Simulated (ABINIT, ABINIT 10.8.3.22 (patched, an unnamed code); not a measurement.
# Converging GW for AlN (P6_3/mmc) in ABINIT

Wanted: a converged G0W0 gap of AlN (P6_3/mmc), or an estimate of the limit.

Calculated with ABINIT 10.8.3.22 (patched build); LDA and many-body steps on it, plane waves.

### 1. The structure

The structure is hexagonal, space group P6_3/mmc (No. 194). The conventional cell has a = 3.312 Å, b = 3.312 Å, c = 4.188 Å, α = 90.00°, β = 90.00°, γ = 120.00°. Nearest to Al lie 5 N at 1.91 to 2.09 Å. N has 5 Al at 1.91 to 2.09 Å nearest. Farther neighbours and most contacts between anions are not listed.

The cell and positions are those that the Materials Project relaxed with its own functionals (PBE, PBE+U or r2SCAN), kept fixed. This is not the form that AlN usually takes at ambient conditions.

### 2. Empty states on the mesh, 3×3×2 mesh, 78 bands

This step: ABINIT 10.8.3.22 (patched build); DFT, LDA, plane waves, norm-conserving pseudopotentials.

The sums over transitions need many empty states on a uniform mesh; this step solves for them.

run.abi reads:

```
acell 3*1.0 Angstrom
rprim 
  3.312115741816 -0.000000000004 0.000000000000
  -1.656057870905 2.868376372688 0.000000000000
  0.000000000000 0.000000000000 4.187563000000
ntypat 2
znucl 13 7
natom 4
typat 1 1 2 2
xred 
  0.333333333333 0.666666666667 0.750000000000
  0.666666666667 0.333333333333 0.250000000000
  0.333333333333 0.666666666667 0.250000000000
  0.666666666667 0.333333333333 0.750000000000
pp_dirpath "pseudos"
pseudos "Al.upf, N.upf"
ecut 36
ngkpt 3 3 2
nshiftk 1
shiftk 0 0 0
kptopt 1
chksymbreak 0
iscf -2
irdden 1
istwfk *1
nband 78
nbdbuf 6
tolwfr 1e-09
nstep 60
prtvol 0
indata_prefix "in"
outdata_prefix "out"
tmpdata_prefix "tmp"
```

On the command line:

```
> abinit run.abi > log
```

Numbers of over 12 decimals in the logs are rounded to 6 here.

Output:

```text
.Version 10.8.3.22 of ABINIT. v10.8.2 released Aug 2026.

 Symmetries : space group P6_3/m m c (#194); Bravais hP (primitive hexag.)
[... echo of the input left out ...]
== DATASET  1 ==================================================================
-   mpi_nproc: 1, omp_nthreads: -1 (-1 if OMP is not activated)

--- !DatasetInfo
iteration_state: {dtset: 1, }
dimensions: {natom: 4, nkpt: 6, mband: 78, nsppol: 1, nspinor: 1, nspden: 1, mpw: 2794, }
cutoff_energies: {ecut:  36.0, pawecutdg:  -1.0, }
[...]
2.28615    2.35246    2.39215    2.39215    2.42326    2.45255    2.45255    2.45267
   2.48039    2.48039    2.53077    2.53077    2.64951    2.79562    2.79562    2.80153
   2.81409    2.81409    2.85553    2.93163    2.93289    2.95366
 prteigrs : prtvol=0 or 1, do not print more k-points.

== END DATASET(S) ==============================================================
================================================================================

 -outvars: echo values of variables after computation  --------
            nband          78
             nkpt           6
          spgroup         194
 [... the other variables as echoed above ...]

 Calculation completed.
```

Wall time 25 s (1 MPI rank of Arm Neoverse V2, shared host); peak memory 0.08 GiB.

Numbers from this step:

| Item | Value |
| --- | --- |
| gap | 3.298 eV |
| k of the valence top | 0, 0, 0 |
| k of the conduction bottom | 0, 0, 0 |
| least direct gap | 3.298 eV |
| k points computed | 6 |
| lowest point of the top converged band, above the valence top | 62.0673 eV |

On this mesh the gap is 3.298 eV.

The density comes from a self-consistent run that is not shown.

### 3. Screening, 3×3×2 mesh, 16 bands, screening to 62.6 eV

The RPA dielectric matrix is built and inverted for each q.

This step: RPA screening on LDA, plane waves, norm-conserving pseudopotentials.

Changes to run.abi since step 2:

```diff
@@ -22,10 +22,11 @@
 chksymbreak 0
-iscf -2
-irdden 1
 istwfk *1
-nband 78
-nbdbuf 6
-tolwfr 1e-09
-nstep 60
-prtvol 0
+occopt 1
+irdwfk 1
+optdriver 3
+nband 16
+ecuteps 2.3
+inclvkb 2
+awtr 1
+symchi 1
 indata_prefix "in"
```

On the command line:

```
> abinit run.abi > log
```

Output:

```text
.Version 10.8.3.22 of ABINIT. v10.8.2 released Aug 2026.

 Symmetries : space group P6_3/m m c (#194); Bravais hP (primitive hexag.)
[... echo of the input left out ...]
== DATASET  1 ==================================================================
-   mpi_nproc: 1, omp_nthreads: -1 (-1 if OMP is not activated)

--- !DatasetInfo
iteration_state: {dtset: 1, }
dimensions: {natom: 4, nkpt: 6, mband: 16, nsppol: 1, nspinor: 1, nspden: 1, mpw: 2794, }
cutoff_energies: {ecut:  36.0, pawecutdg:  -1.0, }
electrons: {nelect:   1.60000000E+01, charge:   0.00000000E+00, occopt:   1.00000000E+00, tsmear:   1.00000000E-02, }

 SCREENING: Calculation of the susceptibility and dielectric matrices

 Based on a program developped by R.W. Godby, V. Olevano, G. Onida, and L. Reining.
 Incorporated in ABINIT by V. Olevano, G.-M. Rignanese, and M. Torrent.
.Using double precision arithmetic ; gwpc =  8

[... cell and pseudopotentials left out ...]
--------------------------------------------------------------------------------

 ==== K-mesh for the wavefunctions ====
 Number of points in the irreducible wedge :     6
[... list of points left out ...]
 Together with 24 symmetry operations and time-reversal symmetry
 yields    18 points in the full Brillouin Zone.

 ==== Q-mesh for the screening function ====
 Number of points in the irreducible wedge :     6
[... list of points left out ...]
 Together with 24 symmetry operations and time-reversal symmetry
 yields    18 points in the full Brillouin Zone.

 setmesh: FFT mesh size selected  =    24x   24x   30
          total number of points  =        17280

 vcoul_init : cutoff-mode = AUXILIARY_FUNCTION
 q-points for optical limit:   1
     1)      0.000010    0.000020    0.000030

- screening: taking advantage of time-reversal symmetry
- Maximum band index for partially occupied states nbvw = 8
- Remaining bands to be divided among processors   nbcw = 8
- Number of bands treated by each node ~8

 Number of electrons calculated from density =   16.0000; Expected =   16.0000
 average of density, n =  0.059596
 r_s =    1.5882
 omega_plasma =   23.5486 [eV]

 calculating chi0 at frequencies [eV] :
  1    0.000000E+00    0.000000E+00
  2    0.000000E+00    2.354864E+01

--------------------------------------------------------------------------------
  q-point number  1        q = ( 0.000000, 0.000000, 0.000000) [r.l.u.]
--------------------------------------------------------------------------------
[... chi0 elements left out ...]
 For q-point:  0.000010 0.000020 0.000030
  dielectric constant =   4.8766
  dielectric constant without local fields =   5.1119

  Average fulfillment of the sum rule on Im[epsilon] for q-point    1 :     17.63  [%]
[... wings left out ...]
  q-point number  2        q = ( 0.333333, 0.000000, 0.000000) [r.l.u.]
--------------------------------------------------------------------------------
[... chi0 elements left out ...]
  Average fulfillment of the sum rule on Im[epsilon] for q-point    2 :     35.29  [%]

 [... 4 further q-points ...]
```

Elapsed: 2.6 s, on 1 MPI rank; peak memory 0.1 GiB.

This step gave:

```
ε∞ with local fields, on this mesh, along the program's q direction : 4.877
the same without local fields                                       : 5.112
plasma frequency                                                    : 23.55 eV
plane waves in the screening matrix                                 : 41
```

Local fields lower ε∞ by 5 %. On a Γ-centred mesh this coarse the value itself is usually too large, while a short band sum pulls it down.

### 4. 16 bands, 62.6 eV

The self-energy is evaluated for the states that the input lists, and the levels follow from it, in one-shot runs by the linearised quasiparticle equation.

This step: G0W0 on LDA, plane waves, norm-conserving pseudopotentials.

Changes to run.abi since step 3:

```diff
@@ -25,8 +25,15 @@
 irdwfk 1
-optdriver 3
+optdriver 4
 nband 16
+gwcalctyp 0
+ecutsigx 36
+symsigma 1
+nkptgw 1
+kptgw 
+  0.0000000000 0.0000000000 0.0000000000
+bdgw 
+  6 10
 ecuteps 2.3
-inclvkb 2
-awtr 1
-symchi 1
+irdscr 1
+ppmodel 1
 indata_prefix "in"
```

On the command line:

```
> abinit run.abi > log
```

Output:

```text
.Version 10.8.3.22 of ABINIT. v10.8.2 released Aug 2026.

 Symmetries : space group P6_3/m m c (#194); Bravais hP (primitive hexag.)
[... echo of the input left out ...]
== DATASET  1 ==================================================================
-   mpi_nproc: 1, omp_nthreads: -1 (-1 if OMP is not activated)

--- !DatasetInfo
iteration_state: {dtset: 1, }
dimensions: {natom: 4, nkpt: 6, mband: 16, nsppol: 1, nspinor: 1, nspden: 1, mpw: 2794, }
cutoff_energies: {ecut:  36.0, pawecutdg:  -1.0, }
electrons: {nelect:   1.60000000E+01, charge:   0.00000000E+00, occopt:   1.00000000E+00, tsmear:   1.00000000E-02, }

 SIGMA: Calculation of the GW corrections

 Based on a program developped by R.W. Godby, V. Olevano, G. Onida, and L. Reining.
 Incorporated in ABINIT by V. Olevano, G.-M. Rignanese, and M. Torrent.
.Using double precision arithmetic ; gwpc =  8

[... cell and pseudopotentials left out ...]
--------------------------------------------------------------------------------

 ==== K-mesh for the wavefunctions ====
 Number of points in the irreducible wedge :     6
[... list of points left out ...]
 Together with 24 symmetry operations and time-reversal symmetry
 yields    18 points in the full Brillouin Zone.

 ==== Q-mesh for screening function ====
 Number of points in the irreducible wedge :     6
[... list of points left out ...]
 Together with 24 symmetry operations and time-reversal symmetry
 yields    18 points in the full Brillouin Zone.

 vcoul_init : cutoff-mode = AUXILIARY_FUNCTION
 q-points for optical limit:   1
     1)      0.000010    0.000020    0.000030
 setmesh: FFT mesh size selected  =    36x   36x   48
          total number of points  =        62208

 Number of electrons calculated from density =   16.0000; Expected =   16.0000
 average of density, n =  0.059596
 r_s =    1.5882
 omega_plasma =   23.5486 [eV]

 === KS Band Gaps ===
  >>>> For spin  1
   Minimum direct gap =   3.2978 [eV], located at k-point      :   0.0000  0.0000  0.0000
   Fundamental gap    =   3.2978 [eV], Top of valence bands at :   0.0000  0.0000  0.0000
                                       Bottom of conduction at :   0.0000  0.0000  0.0000
 SIGMA fundamental parameters:
 PLASMON POLE MODEL  1
 number of plane-waves for SigmaX                 2763
 number of plane-waves for SigmaC and W             41
 number of plane-waves for wavefunctions          2763
 number of bands                                    16
 number of independent spin polarizations            1
 number of spinorial components                      1
 number of k-points in IBZ                           6
 number of q-points in IBZ                           6
 number of symmetry operations                      24
 number of k-points in BZ                           18
 number of q-points in BZ                           18
 number of frequencies for dSigma/dE                 9
 frequency step for dSigma/dE [eV]                0.25
 number of omega for Sigma on real axis              0
 max omega for Sigma on real axis  [eV]           0.00
 zcut for avoiding poles [eV]                     0.10

 EPSILON^-1 parameters (SCR file):
 dimension of the eps^-1 matrix on file             41
 dimension of the eps^-1 matrix used                41
 number of plane-waves for wavefunctions          2763
 number of bands                                    16
 number of q-points in IBZ                           6
 number of frequencies                               2
 number of real frequencies                          1
 number of imag frequencies                          1

 matrix elements of self-energy operator (all in [eV])

 Perturbative Calculation

--- !SelfEnergy_ee
iteration_state: {dtset: 1, }
kpoint     : [   0.000,    0.000,    0.000, ]
spin       : 1
KS_gap     :    3.298
QP_gap     :    4.624
Delta_QP_KS:    1.326
data: !SigmaeeData |
     Band     E0 <VxcDFT>   SigX SigC(E0)      Z dSigC/dE  Sig(E)    E-E0       E
        6   5.877 -16.550 -20.610   4.275   0.798  -0.253 -16.379   0.171   6.048
        7   5.877 -16.550 -20.610   4.275   0.798  -0.253 -16.379   0.171   6.048
        8   7.479 -17.371 -20.916   3.985   0.806  -0.241 -17.016   0.355   7.833
        9  10.777 -12.544  -7.617  -2.908   0.832  -0.201 -10.864   1.680  12.457
       10  11.740 -10.531  -5.315  -2.794   0.848  -0.180  -8.478   2.052  13.792

== END DATASET(S) ==============================================================
================================================================================

 -outvars: echo values of variables after computation  --------
           etotal      0.0000000000E+00
            nband          16
             nkpt           6
          spgroup         194
 [... the other variables as echoed above ...]

 Calculation completed.
```

Run time: 1.8 s. Hardware: 1 MPI rank; peak memory 0.12 GiB.

This step gave:

```yaml
g0w0_gap_on_the_points_computed: 4.624 eV
starting_gap_on_the_mesh: 3.298 eV
k_of_the_valence_top: 0, 0, 0
k_of_the_conduction_bottom: 0, 0, 0
z_at_the_valence_top: 0.806
z_at_the_conduction_bottom: 0.832
least_direct_g0w0_gap_on_the_computed_points: 4.624 eV
```

The gap on the mesh goes from 3.30 eV to 4.62 eV, a correction of +1.33 eV.

### 5. Screening, 3×3×2 mesh, 34 bands, screening to 114.3 eV

This step: RPA screening on LDA, plane waves, norm-conserving pseudopotentials.

Changes to run.abi since step 4:

```diff
@@ -25,15 +25,8 @@
 irdwfk 1
-optdriver 4
-nband 16
-gwcalctyp 0
-ecutsigx 36
-symsigma 1
-nkptgw 1
-kptgw 
-  0.0000000000 0.0000000000 0.0000000000
-bdgw 
-  6 10
-ecuteps 2.3
-irdscr 1
-ppmodel 1
+optdriver 3
+nband 34
+ecuteps 4.2
+inclvkb 2
+awtr 1
+symchi 1
 indata_prefix "in"
```

On the command line:

```
> abinit run.abi > log
```

Output:

```text
.Version 10.8.3.22 of ABINIT. v10.8.2 released Aug 2026.

 Symmetries : space group P6_3/m m c (#194); Bravais hP (primitive hexag.)
[... echo of the input left out ...]
== DATASET  1 ==================================================================
-   mpi_nproc: 1, omp_nthreads: -1 (-1 if OMP is not activated)

--- !DatasetInfo
iteration_state: {dtset: 1, }
dimensions: {natom: 4, nkpt: 6, mband: 34, nsppol: 1, nspinor: 1, nspden: 1, mpw: 2794, }
cutoff_energies: {ecut:  36.0, pawecutdg:  -1.0, }
electrons: {nelect:   1.60000000E+01, charge:   0.00000000E+00, occopt:   1.00000000E+00, tsmear:   1.00000000E-02, }

 SCREENING: Calculation of the susceptibility and dielectric matrices

 Based on a program developped by R.W. Godby, V. Olevano, G. Onida, and L. Reining.
 Incorporated in ABINIT by V. Olevano, G.-M. Rignanese, and M. Torrent.
.Using double precision arithmetic ; gwpc =  8

[... cell and pseudopotentials left out ...]
--------------------------------------------------------------------------------

 ==== K-mesh for the wavefunctions ====
 Number of points in the irreducible wedge :     6
[... list of points left out ...]
 Together with 24 symmetry operations and time-reversal symmetry
 yields    18 points in the full Brillouin Zone.

 ==== Q-mesh for the screening function ====
 Number of points in the irreducible wedge :     6
[... list of points left out ...]
 Together with 24 symmetry operations and time-reversal symmetry
 yields    18 points in the full Brillouin Zone.

 setmesh: FFT mesh size selected  =    20x   20x   30
          total number of points  =        12000

 vcoul_init : cutoff-mode = AUXILIARY_FUNCTION
 q-points for optical limit:   1
     1)      0.000010    0.000020    0.000030

- screening: taking advantage of time-reversal symmetry
- Maximum band index for partially occupied states nbvw = 8
- Remaining bands to be divided among processors   nbcw = 26
- Number of bands treated by each node ~26

 Number of electrons calculated from density =   16.0000; Expected =   16.0000
 average of density, n =  0.059596
 r_s =    1.5882
 omega_plasma =   23.5486 [eV]

 calculating chi0 at frequencies [eV] :
  1    0.000000E+00    0.000000E+00
  2    0.000000E+00    2.354864E+01

--------------------------------------------------------------------------------
  q-point number  1        q = ( 0.000000, 0.000000, 0.000000) [r.l.u.]
--------------------------------------------------------------------------------
[... chi0 elements left out ...]
 For q-point:  0.000010 0.000020 0.000030
  dielectric constant =   4.8949
  dielectric constant without local fields =   5.3405

  Average fulfillment of the sum rule on Im[epsilon] for q-point    1 :     42.78  [%]
[... wings left out ...]
  q-point number  2        q = ( 0.333333, 0.000000, 0.000000) [r.l.u.]
--------------------------------------------------------------------------------
[... chi0 elements left out ...]
  Average fulfillment of the sum rule on Im[epsilon] for q-point    2 :     59.39  [%]

 [... 4 further q-points ...]
```

It took 4.6 s on 1 MPI rank; peak memory 0.12 GiB.

Numbers from this step:

- ε∞ with local fields, on this mesh, along the program's q direction: 4.895
- the same without local fields: 5.340
- plasma frequency: 23.55 eV
- plane waves in the screening matrix: 109

(Part 1 of 2 ends here.)

[Paths, hosts, dates, memory and timing lines, banners, echoed tables and standing remarks are left out of the program output.]

[Logs are printed without paths, hosts, clocks, repeated set-up lines and the standing remarks that a program may print on its own settings, such as how far it seeks lower states.]

[Runs of the session that timed out or met a known fault of the program may be left out.]

[Hosts, paths, dates, database ids (printed as entryN), source tags and the programs' standing remarks are cut or masked in the printed files.]

[G0W0 gaps are taken among the corrected bands and points alone; a level outside them can change the order at an edge.]

[Where the unnamed code stands beside ABINIT at settings called matched, ABINIT's density can come from a denser mesh and the files from another edition; pairs whose starting gaps differed by over 0.03 eV were left out, so agreement reads better than it is.]
